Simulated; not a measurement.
# Charge state +4 of Ti_i (4-fold void) in TiO2 (Pbcn)

Wanted: the geometry of Ti_i (4-fold void) at charge +4 in TiO2 (Pbcn), and the states that it brings. We take a cell of 96 host atoms with 1 Ti put in.

Main program and level: unnamed code; plane-wave PAW DFT, r2SCAN; relaxation and single points of a defect supercell at fixed charge in a uniform background.

### Step 1. Starting point

The cell holds 97 atoms: 33 Ti and 64 O. Its edges and angles: a = 9.092 Å, b = 11.028 Å, c = 9.789 Å, α = 90.0°, β = 90.0°, γ = 90.0°. It derives from TiO2 (space group Pbcn). Nearest the centre at fractional (0.312, 0.062, 0.378): Ti97 at 0.00 Å, O23 at 1.72 Å, O31 at 1.72 Å, O9 at 1.73 Å, Ti52 at 1.73 Å, O12 at 2.29 Å, O30 at 2.38 Å, O10 at 2.44 Å. The cell carries charge +4.

The host's dielectric constants go in as inputs: (8.12, 6.56, 7.66) for the electrons alone, (96.87, 32.60, 88.33) with the ions, computed on the host (DFPT, PBEsol, on the r2SCAN cell), and a cell off the functional's own equilibrium shifts the ionic part.

The cell's shortest repeat is 9.1 Å.

### Step 2. Geometry, r2SCAN

Each atom starts 0.05 Å or so off its site in a random direction. Forces are taken at one point at (¼, ¼, ¼). The cell holds 4 electrons fewer than the neutral one, with a uniform background that keeps it neutral on the whole.

Input file qp4.relax/input.yaml:

```yaml
crystal:
  lattice:
    - [9.09219236, 0.0, 0.0]
    - [0.0, 11.02767219, 0.0]
    - [0.0, 0.0, 9.78926936]
  atoms:
    - { symbol: Ti, position: [0.25, 0.33790918, 0.375] }
    - { symbol: Ti, position: [0.0, 0.41209082, 0.125] }
    - { symbol: Ti, position: [0.25, 0.16209082, 0.125] }
    - { symbol: Ti, position: [0.0, 0.08790918, 0.375] }
    - { symbol: O, position: [0.36443544, 0.30908056, 0.04041664] }
    - { symbol: O, position: [0.11443544, 0.44091944, 0.45958336] }
    - { symbol: O, position: [0.38556456, 0.44091944, 0.29041664] }
    - { symbol: O, position: [0.13556456, 0.30908056, 0.20958336] }
    - { symbol: O, position: [0.36443544, 0.19091944, 0.29041664] }
    - { symbol: O, position: [0.11443544, 0.05908056, 0.20958336] }
    - { symbol: O, position: [0.38556456, 0.05908056, 0.04041664] }
    - { symbol: O, position: [0.13556456, 0.19091944, 0.45958336] }
[... 2 atom lines left out ...]
    - { symbol: Ti, position: [0.25, 0.16209082, 0.625] }
[... 1 atom line left out ...]
    - { symbol: O, position: [0.36443544, 0.30908056, 0.54041664] }
[... 2 atom lines left out ...]
    - { symbol: O, position: [0.13556456, 0.30908056, 0.70958336] }
    - { symbol: O, position: [0.36443544, 0.19091944, 0.79041664] }
    - { symbol: O, position: [0.11443544, 0.05908056, 0.70958336] }
    - { symbol: O, position: [0.38556456, 0.05908056, 0.54041664] }
    - { symbol: O, position: [0.13556456, 0.19091944, 0.95958336] }
    - { symbol: Ti, position: [0.25, 0.83790918, 0.375] }
    - { symbol: Ti, position: [0.0, 0.91209082, 0.125] }
[... 2 atom lines left out ...]
    - { symbol: O, position: [0.36443544, 0.80908056, 0.04041664] }
    - { symbol: O, position: [0.11443544, 0.94091944, 0.45958336] }
    - { symbol: O, position: [0.38556456, 0.94091944, 0.29041664] }
    - { symbol: O, position: [0.13556456, 0.80908056, 0.20958336] }
    - { symbol: O, position: [0.36443544, 0.69091944, 0.29041664] }
[... 2 atom lines left out ...]
    - { symbol: O, position: [0.13556456, 0.69091944, 0.45958336] }
[... 1 atom line left out ...]
    - { symbol: Ti, position: [0.0, 0.91209082, 0.625] }
[... 2 atom lines left out ...]
    - { symbol: O, position: [0.36443544, 0.80908056, 0.54041664] }
    - { symbol: O, position: [0.11443544, 0.94091944, 0.95958336] }
    - { symbol: O, position: [0.38556456, 0.94091944, 0.79041664] }
    - { symbol: O, position: [0.13556456, 0.80908056, 0.70958336] }
[... 7 atom lines left out ...]
    - { symbol: Ti, position: [0.5, 0.08790918, 0.375] }
[... 3 atom lines left out ...]
    - { symbol: O, position: [0.63556456, 0.30908056, 0.20958336] }
    - { symbol: O, position: [0.86443544, 0.19091944, 0.29041664] }
    - { symbol: O, position: [0.61443544, 0.05908056, 0.20958336] }
[... 1 atom line left out ...]
    - { symbol: O, position: [0.63556456, 0.19091944, 0.45958336] }
[... 9 atom lines left out ...]
    - { symbol: O, position: [0.61443544, 0.05908056, 0.70958336] }
    - { symbol: O, position: [0.88556456, 0.05908056, 0.54041664] }
[... 1 atom line left out ...]
    - { symbol: Ti, position: [0.75, 0.83790918, 0.375] }
    - { symbol: Ti, position: [0.5, 0.91209082, 0.125] }
[... 3 atom lines left out ...]
    - { symbol: O, position: [0.61443544, 0.94091944, 0.45958336] }
    - { symbol: O, position: [0.88556456, 0.94091944, 0.29041664] }
    - { symbol: O, position: [0.63556456, 0.80908056, 0.20958336] }
[... 5 atom lines left out ...]
    - { symbol: Ti, position: [0.5, 0.91209082, 0.625] }
[... 10 atom lines left out ...]
    - { symbol: Ti, position: [0.312369, 0.062218, 0.378465] }
  host:
    repeats: [2, 2, 2]
    atoms:
      - { symbol: Ti, position: [0.5, 0.67581836, 0.75] }
      - { symbol: Ti, position: [0.0, 0.82418164, 0.25] }
      # ... 10 more atoms of the perfect host
total_charge: 4
basis:
  ecutwfc: 500
  xc_grid: 2
hamiltonian:
  xc: r2scan
  pseudopotentials: { kind: paw, paw: { folder: soft_1 } }
kpoints:
  mp_grid: { grid: [1, 1, 1], shift: [0.25, 0.25, 0.25] }
scf:
  occupations: { method: fixed }
  max_iter: 60
output:
  forces: true
  charged_corrections:
    epsilon: [8.12, 6.56, 7.66]
    static_epsilon: [96.87, 32.6, 88.33]
    defect_position: [0.312369, 0.062218, 0.378465]
relax:
  f_tol: 0.02
  max_steps: 80
  random_displacement: { amplitude: 0.05, seed: 9603 }
checkpoint:
  write: "../qp4.relax.run"
  compress: false
  write_wavefunctions: true
  write_every: 100000
```

On the command line:

```sh
> dft run input.yaml --threads 5 --pin off --max-ram 37683MiB --backend cuda --events-out ev --progress --plain --runs-dir out
```

Numbers of over 12 decimals in the logs are rounded to 6 here.

Output:

```text
[... repeated set-up lines and file paths are left out, and long positions are rounded to six places ...]
Engine: dft, x86_64-unknown-linux-gnu
Pseudopotentials: kind: paw
Pseudopotential: Ti, paw, valence charge 12, recommended cutoff 500 eV (meta_gga), soft_1/Ti.paw
Pseudopotential: O, paw, valence charge 6, recommended cutoff 500 eV (meta_gga), soft_1/O.paw
Functional definition: r2SCAN
  parameter k0 = 0.174
  parameter k1 = 0.065
  parameter a1 = 4.9479
  exchange = r2scan_x(k0 = k0, k1 = k1, a1 = a1)
  correlation = r2scan_c
device memory: the entry about to start is reckoned to put 6.1 GiB on a device that reports 73.5 GiB free
GPU FFT provider: cuFFT
GPU libraries: cuBLAS 13.8.2, cuFFT 12.4.0, cuSOLVER 12.3.4
Crystal: 97 atoms, lattice volume = 981.528 Å³
Basis set: ecut = 500 eV, 24899 PW (Γ), exchange–correlation on 144×162×144 points (8 copies of the dense FFT grid, shifted against one another)
Bands: 485, of which v1, the nominal top of the filled ones, is band 388 counted from 1 (387 counted from 0)
Symmetry: 1 space group operations
k-points: 1
Non-local potential: Ti, projectors of the file, l = 0: 3, l = 1: 2, l = 2: 3, l = 3: 1
Non-local potential: O, projectors of the file, l = 0: 2, l = 1: 2, l = 2: 1
PAW form: soft (Blöchl's): semilocal exchange-correlation on the pseudo side does not see the compensation charge
PAW frozen core: Ti, regenerated for the run's functional (the file was generated under x = pbe(κ = 0.804, μ = 0.219515), c = pbe(β = 0.066725))
PAW frozen core: O, regenerated for the run's functional (the file was generated under x = pbe(κ = 0.804, μ = 0.219515), c = pbe(β = 0.066725))
PAW one-centre angular grid: Ti, 590 points (default); XC on 160 Gauss nodes
PAW one-centre angular grid: O, 302 points (default); XC on 160 Gauss nodes
Initial density: superposition of atomic densities (chi_scale 0.1, normalization cell, long waves kept (reshape's long-wave potential 0.44 eV rms))
Initial wavefunctions: pseudopotential atomic-orbital guess
GPU buffer pool allocated for 419904 grid points (all kernels)
GPU transforms: local potential and band sums: pruned to the plane-wave sphere, on 72×81×72
Functional: x = r2scan, c = r2scan; τ floored in thin density (d = 2e-4 eV/Å³)
SCF iter   1: F=—  HF=-119235.014533 eV  |F-HF|=—  |Δ(HF+E_count)|=         —  Δρ=1.20e-1  dr2=3.38e2  dr2_τ=1.39e1  ethr=3.10e-3  ⟨swp⟩=3.0  Hψ=1313  notcnv=0  defer=95
preconditioner: auto → Resta (q_TF=auto, 2.624 Å⁻¹)  ε∞=7.4  [insulator: Δε(μ)=0.053 eV  Ē_g=10.569 eV  n_scr=286 (ndim 8)  ℏωp=26.8 eV  f_vac=0.000  ε∞_Penn≈7.4]
SCF iter   2: F=—  HF=-119230.766776 eV  |F-HF|=—  |Δ(HF+E_count)|=    4.25e0  Δρ=7.65e-2  dr2=8.02e1  dr2_τ=8.71e0  ethr=3.10e-3  ⟨swp⟩=3.0  Hψ=1162  notcnv=0  defer=86
SCF iter   3: F=—  HF=-119220.467364 eV  |F-HF|=—  |Δ(HF+E_count)|=    1.03e1  Δρ=4.19e-2  dr2=2.41e1  dr2_τ=7.85e-1  ethr=3.10e-3  ⟨swp⟩=4.0  Hψ=902  notcnv=0  defer=94
SCF iter   4: F=—  HF=-119222.124342 eV  |F-HF|=—  |Δ(HF+E_count)|=    1.66e0  Δρ=7.61e-2  dr2=1.58e2  dr2_τ=3.58e0  ethr=3.10e-3  ⟨swp⟩=2.0  Hψ=910  notcnv=0  defer=94  recentre
SCF iter   5: F=—  HF=-119219.080340 eV  |F-HF|=—  |Δ(HF+E_count)|=    3.04e0  Δρ=1.75e-2  dr2=6.37e0  dr2_τ=2.42e-1  ethr=3.10e-3  ⟨swp⟩=3.0  Hψ=879  notcnv=0  defer=93
SCF iter   6: F=—  HF=-119218.790524 eV  |F-HF|=—  |Δ(HF+E_count)|=   2.90e-1  Δρ=1.15e-2  dr2=4.31e0  dr2_τ=7.34e-2  ethr=8.21e-4  ⟨swp⟩=2.0  Hψ=523  notcnv=0  defer=93
SCF iter   7: F=—  HF=-119218.438633 eV  |F-HF|=—  |Δ(HF+E_count)|=   3.52e-1  Δρ=7.58e-3  dr2=1.79e0  dr2_τ=3.34e-2  ethr=5.56e-4  ⟨swp⟩=3.0  Hψ=589  notcnv=0  defer=95
SCF iter   8: F=—  HF=-119218.263422 eV  |F-HF|=—  |Δ(HF+E_count)|=   1.75e-1  Δρ=4.64e-3  dr2=7.47e-1  dr2_τ=1.11e-2  ethr=2.30e-4  ⟨swp⟩=2.0  Hψ=520  notcnv=0  defer=95
SCF iter   9: F=—  HF=-119218.171555 eV  |F-HF|=—  |Δ(HF+E_count)|=   9.19e-2  Δρ=1.69e-3  dr2=4.39e-2  dr2_τ=1.80e-3  ethr=9.63e-5  ⟨swp⟩=3.0  Hψ=655  notcnv=0  defer=95
SCF iter  10: F=—  HF=-119218.164639 eV  |F-HF|=—  |Δ(HF+E_count)|=   6.92e-3  Δρ=1.76e-3  dr2=4.27e-2  dr2_τ=2.68e-3  ethr=5.66e-6  ⟨swp⟩=3.0  Hψ=909  notcnv=0  defer=95
SCF iter  11: F=—  HF=-119218.165429 eV  |F-HF|=—  |Δ(HF+E_count)|=   7.89e-4  Δρ=3.32e-4  dr2=1.39e-3  dr2_τ=1.42e-4  ethr=5.50e-6  ⟨swp⟩=2.0  Hψ=591  notcnv=0  defer=95
SCF iter  12: F=—  HF=-119218.168756 eV  |F-HF|=—  |Δ(HF+E_count)|=   3.33e-3  Δρ=1.54e-4  dr2=1.83e-4  dr2_τ=2.27e-5  ethr=1.80e-7  ⟨swp⟩=2.0  Hψ=749  notcnv=0  defer=95
SCF iter  13: F=—  HF=-119218.168775 eV  |F-HF|=—  |Δ(HF+E_count)|=   1.90e-5  Δρ=6.23e-5  dr2=4.16e-5  dr2_τ=4.10e-6  ethr=2.36e-8  ⟨swp⟩=2.0  Hψ=589  notcnv=0  defer=95
SCF iter  14: F=-119218.168773 eV  HF=-119218.168777 eV  |F-HF|=4.18e-6  |Δ(HF+E_count)|=   1.84e-6  Δρ=3.00e-5  dr2=8.71e-6  dr2_τ=1.10e-6  ethr=1.29e-9  ⟨swp⟩=2.0  Hψ=1526  notcnv=0
SCF 1 converged in 14 iterations: F = -119218.168773 eV  dr2 = 8.71e-6
  greatest PAW one-centre occupation: 1.003 electrons in one spin orbital (limit 2), on the Ti atom at site 96 (counted from 0), in its partial waves of l = 1
relax step   1: F+E_penalty+E_count = -119218.16877282 eV  Δ(F+E_penalty+E_count) = +0.000e0 eV  max|allowed force component| = 2.830e1 eV/Å  Δτ_max = 0.0000 Å  (14 SCF iters, dr2 threshold 1.00e-5 eV, accepted)
[... the SCF cycles and remarks between the steps are left out from here to the last step ...]
relax step   2: F+E_penalty+E_count = -119228.95449286 eV  Δ(F+E_penalty+E_count) = -1.079e1 eV  max|allowed force component| = 1.298e1 eV/Å  Δτ_max = 0.1911 Å  (7 SCF iters, dr2 threshold 1.00e-4 eV, accepted)
relax step   3: F+E_penalty+E_count = -119233.24548739 eV  Δ(F+E_penalty+E_count) = -4.291e0 eV  max|allowed force component| = 2.906e0 eV/Å  Δτ_max = 0.1977 Å  (7 SCF iters, dr2 threshold 1.00e-4 eV, accepted)
relax step   4: F+E_penalty+E_count = -119234.04301338 eV  Δ(F+E_penalty+E_count) = -7.975e-1 eV  max|allowed force component| = 2.502e-1 eV/Å  Δτ_max = 0.1903 Å  (7 SCF iters, dr2 threshold 1.00e-4 eV, accepted)
relax step   5: F+E_penalty+E_count = -119234.07250511 eV  Δ(F+E_penalty+E_count) = -2.949e-2 eV  max|allowed force component| = 1.813e-1 eV/Å  Δτ_max = 0.0346 Å  (7 SCF iters, dr2 threshold 3.91e-6 eV, accepted)
relax step   6: F+E_penalty+E_count = -119234.08387482 eV  Δ(F+E_penalty+E_count) = -1.137e-2 eV  max|allowed force component| = 3.071e-2 eV/Å  Δτ_max = 0.0106 Å  (7 SCF iters, dr2 threshold 2.05e-6 eV, accepted)
SCF iter   1: F=—  HF=-119234.075228 eV  |F-HF|=—  |Δ(HF+E_count)|=         —  Δρ=2.77e-4  dr2=5.93e-4  dr2_τ=7.16e-3  ethr=1.48e-6  ⟨swp⟩=4.0  Hψ=919  notcnv=0  defer=95
SCF iter   2: F=—  HF=-119234.077255 eV  |F-HF|=—  |Δ(HF+E_count)|=   2.03e-3  Δρ=1.52e-4  dr2=1.48e-4  dr2_τ=1.58e-5  ethr=7.64e-8  ⟨swp⟩=2.0  Hψ=906  notcnv=0  defer=92
SCF iter   3: F=—  HF=-119234.077229 eV  |F-HF|=—  |Δ(HF+E_count)|=   2.56e-5  Δρ=7.13e-5  dr2=4.64e-5  dr2_τ=5.32e-6  ethr=1.91e-8  ⟨swp⟩=2.0  Hψ=633  notcnv=0  defer=92
SCF iter   4: F=—  HF=-119234.084224 eV  |F-HF|=—  |Δ(HF+E_count)|=   6.99e-3  Δρ=2.14e-5  dr2=3.55e-6  dr2_τ=5.37e-7  ethr=5.98e-9  ⟨swp⟩=2.0  Hψ=640  notcnv=0  defer=92
SCF iter   5: F=—  HF=-119234.084224 eV  |F-HF|=—  |Δ(HF+E_count)|=   7.12e-7  Δρ=1.08e-5  dr2=7.31e-7  dr2_τ=8.06e-8  ethr=4.57e-10  ⟨swp⟩=2.0  Hψ=645  notcnv=0  defer=92
SCF iter   6: F=—  HF=-119234.084225 eV  |F-HF|=—  |Δ(HF+E_count)|=   3.03e-7  Δρ=5.09e-6  dr2=2.63e-7  dr2_τ=2.58e-8  ethr=9.42e-11  ⟨swp⟩=2.0  Hψ=649  notcnv=0  defer=92
SCF iter   7: F=-119234.084225 eV  HF=-119234.084225 eV  |F-HF|=2.62e-10  |Δ(HF+E_count)|=   3.24e-8  Δρ=1.46e-6  dr2=1.28e-8  dr2_τ=1.57e-9  ethr=1.29e-11  ⟨swp⟩=4.0  Hψ=1430  notcnv=0
SCF 7 converged in 7 iterations: F = -119234.084225 eV  dr2 = 1.28e-8
relax step   7: F+E_penalty+E_count = -119234.08422450 eV  Δ(F+E_penalty+E_count) = -3.497e-4 eV  max|allowed force component| = 1.134e-2 eV/Å  Δτ_max = 0.0032 Å  (7 SCF iters, accepted)
NSCF: frozen V_eff on 1 k-points
the band table was solved once a step of the walk had ended and its energy, with any forces and stress, was formed, with the checks that follow a solve (2344 applications of the Hamiltonian). They found nothing against the state; [...]
iter 1 solved again at ethr=1.78e-12 eV; its pass at ethr=3.10e-3 eV (dr2=1.38e-8 eV) is discarded
SCF iter   1: F=—  HF=-119234.084224 eV  |F-HF|=—  |Δ(HF+E_count)|=         —  Δρ=1.46e-6  dr2=1.29e-8  dr2_τ=1.57e-9  ethr=1.78e-12  ⟨swp⟩=2.0  Hψ=1733  notcnv=0
SCF iter   2: F=-119234.084225 eV  HF=-119234.084224 eV  |F-HF|=1.16e-9  |Δ(HF+E_count)|=   2.65e-9  Δρ=7.96e-7  dr2=4.19e-9  dr2_τ=4.70e-10  ethr=1.66e-12  ⟨swp⟩=3.0  Hψ=1069  notcnv=0
SCF 8 converged in 2 iterations: F = -119234.084225 eV  dr2 = 4.19e-9
NSCF: frozen V_eff on 1 k-points
the band table was solved once a step of the walk had ended and its energy, with any forces and stress, was formed, with the checks that follow a solve (1738 applications of the Hamiltonian). They found nothing against the state; [...]
SCF converged after 2 iterations
Free energy (F): -119234.084225 eV
Harris-Foulkes:  -119234.084224 eV  (|F-HF|=1.16e-9)
Internal energy: -119234.084225 eV  (E = F + TS)
E sigma→0 (E₀):  -119234.084225 eV
Fermi energy:    8.708142 eV
--- Per-component energies (eV) ---
  E_band       = -6906.436683
  E_kinetic    = 20029.856439
  E_local      = -50071.654305  (includes V_loc(G=0)·N_el)
  E_nonlocal   = 5131.692540
  E_hartree    = 18875.044462
  E_xc         = -8272.156722
  E_vxc        = -11884.826005  (∫ρ·V_xc dr)
  E_paw        = -45108.032726  (= ΣΔE_a)
  E_vpaw       = -8621.412323  (= ΣTr[D̂ρ^β])
  E_aug_tail   = 0.016567  (compensation charges beyond the density's cutoff)
  E_vtau       = 759.800234  (kinetic-family band-sum trace: ∫τ·v_τ [+ j·A + Jᵃ·Aᵃ] dr)
  E_ewald      = -59808.442187
  E_core_change = -10.408292  (= ΣΔE_core)
  E_smearing   = -0.000000  (= −TS)
  E_closure    = 0.000000  (closes the sum)
  E_deformation_potential = 78.168824  (in the stress; not in F)
  Σ components = -119234.084225   (vs F -119234.084225, Δ=0.00e0)
--- Forces (eV/Å), atoms counted from 1 ---
  atom   1  Ti     0.00077804     0.00201499    -0.00364157
  atom   2  Ti     0.00144251     0.00521457    -0.00125077
  [... 6 atoms left out ...]
  atom   9  O      0.00268572     0.00168030    -0.00057437
  atom  10  O     -0.00006141    -0.00107236     0.00193430
  [... 1 atom left out ...]
  atom  12  O     -0.00081523    -0.00079723     0.00058536
  [... 2 atoms left out ...]
  atom  15  Ti     0.00175669     0.01000714     0.00492804
  [... 7 atoms left out ...]
  atom  23  O     -0.00587324    -0.00247687    -0.00147832
  [... 1 atom left out ...]
  atom  25  Ti    -0.00349041    -0.01129439     0.00327923
  [... 4 atoms left out ...]
  atom  30  O      0.01050024     0.00544610    -0.00144246
  atom  31  O     -0.00503940     0.00549440     0.00232754
  [... 20 atoms left out ...]
  atom  52  Ti    -0.00451344    -0.00227728    -0.00013133
  [... 44 atoms left out ...]
  atom  97  Ti     0.00107213    -0.00725265    -0.00779452
  max |Σ_I F_I| component: 5.12e-3 eV/Å
--- Charged-cell corrections in eV (Makov–Payne, q = +4.000 e, ε = [96.870, 32.600, 88.330]) ---
  F (periodic)     = -119234.084225  (uncorrected; the corrections below are reported, never added to it)
  E_corr1          = +0.406724  (monopole, q²α_M/2ε̄L, of the cell on which ε is isotropic)
  F Makov-Payne    = -119233.677500  (F + E_corr1; no measured alignment; for a localised charge, not one spread in a band: unchecked)
  no potential alignment in this run, which stands beside a crystal: run the host's input off dft write-host-input, and read the two finished runs by dft place-levels (neither reads a slab, a wire or a sheet, whose cell leaves a vacuum)
--- Band table (eV) ---
  k-point 0: bands = ["-49.8435", "-49.7690", "-49.7673", "-49.7666", [... 477 left out ...] "13.7510", "13.7981", "13.8734", "13.9284"]
--- Relaxed structure (7 steps of the walk, 7 accepted, 0 SCFs on fresh bases) ---
  F+E_penalty+E_count = -119234.08422450 eV   max|allowed force component| = 1.134e-2 eV/Å
  atoms:
    - { symbol: Ti, position: [0.251488, 0.340130, 0.374712] }
    - { symbol: Ti, position: [0.004981, 0.412327, 0.124425] }
    [... 6 atoms left out ...]
    - { symbol: O, position: [0.366531, 0.180250, 0.293219] }
    - { symbol: O, position: [0.121002, 0.062599, 0.218455] }
    [... 1 atom left out ...]
    - { symbol: O, position: [0.136176, 0.180171, 0.456569] }
    [... 2 atoms left out ...]
    - { symbol: Ti, position: [0.249493, 0.171370, 0.640228] }
    [... 7 atoms left out ...]
    - { symbol: O, position: [0.382017, 0.062664, 0.531234] }
    [... 1 atom left out ...]
    - { symbol: Ti, position: [0.251460, 0.796925, 0.374694] }
    [... 4 atoms left out ...]
    - { symbol: O, position: [0.121563, 0.938254, 0.455494] }
    - { symbol: O, position: [0.381166, 0.938306, 0.293951] }
    [... 20 atoms left out ...]
    - { symbol: Ti, position: [0.541124, 0.088112, 0.372768] }
    [... 44 atoms left out ...]
    - { symbol: Ti, position: [0.251492, 0.049476, 0.375119] }
```

The job ended after 14 s (1 × NVIDIA H100 80GB HBM3 with 5 threads of AMD EPYC 7R13 (Zen 3), shared host; peak memory 2.1 GiB).

Relaxation path:

```
step  energy less that of the first step (eV)  largest force component (eV/Å)
   1                                   0.0000                         28.2980
   2                                 -10.7857                         12.9762
   3                                 -15.0767                          2.9062
   4                                 -15.8742                          0.2502
   5                                 -15.9037                          0.1813
   6                                 -15.9151                          0.0307
   7                                 -15.9155                          0.0113
```

The atoms that moved most (Å, from the sites as typed, ahead of the random displacement, the mean shift of all atoms taken out):

```
atom      dx      dy      dz  length
Ti97  -0.561  -0.137  -0.030   0.578
Ti25   0.006  -0.448   0.000   0.448
Ti52   0.367   0.006  -0.019   0.367
 Ti4  -0.354   0.007   0.018   0.354
Ti15  -0.012   0.106   0.152   0.186
 Ti3   0.022   0.103  -0.149   0.183
Ti51   0.019   0.066  -0.127   0.144
Ti63  -0.008   0.065   0.127   0.143
```

The largest force component ends at 0.0113 eV/Å, within the tolerance of 0.02 eV/Å. The energy fell by 15.92 eV, counted from the randomly displaced start.

Neighbours of Ti97 at the end:

```
atom  distance (Å)
 O30         1.876
 O31         1.877
 O23         1.940
 O10         1.944
 O12         1.953
  O9         1.954
Ti52         2.668
 Ti4         2.668
```

[end of part 1 of 2]

[Logs are printed without paths, hosts, clocks, repeated set-up lines and the standing remarks that a program may print on its own settings, such as how far it seeks lower states.]

[Hosts, paths, dates, database ids (printed as entryN), source tags and the programs' standing remarks are cut or masked in the printed files.]

[A defect's name tells the site on which it was built; relaxed atoms can leave that site.]

[For some hosts the program warned that the k-mesh of the response run may be too coarse for force constants and the static dielectric constant; such warnings are not shown here.]
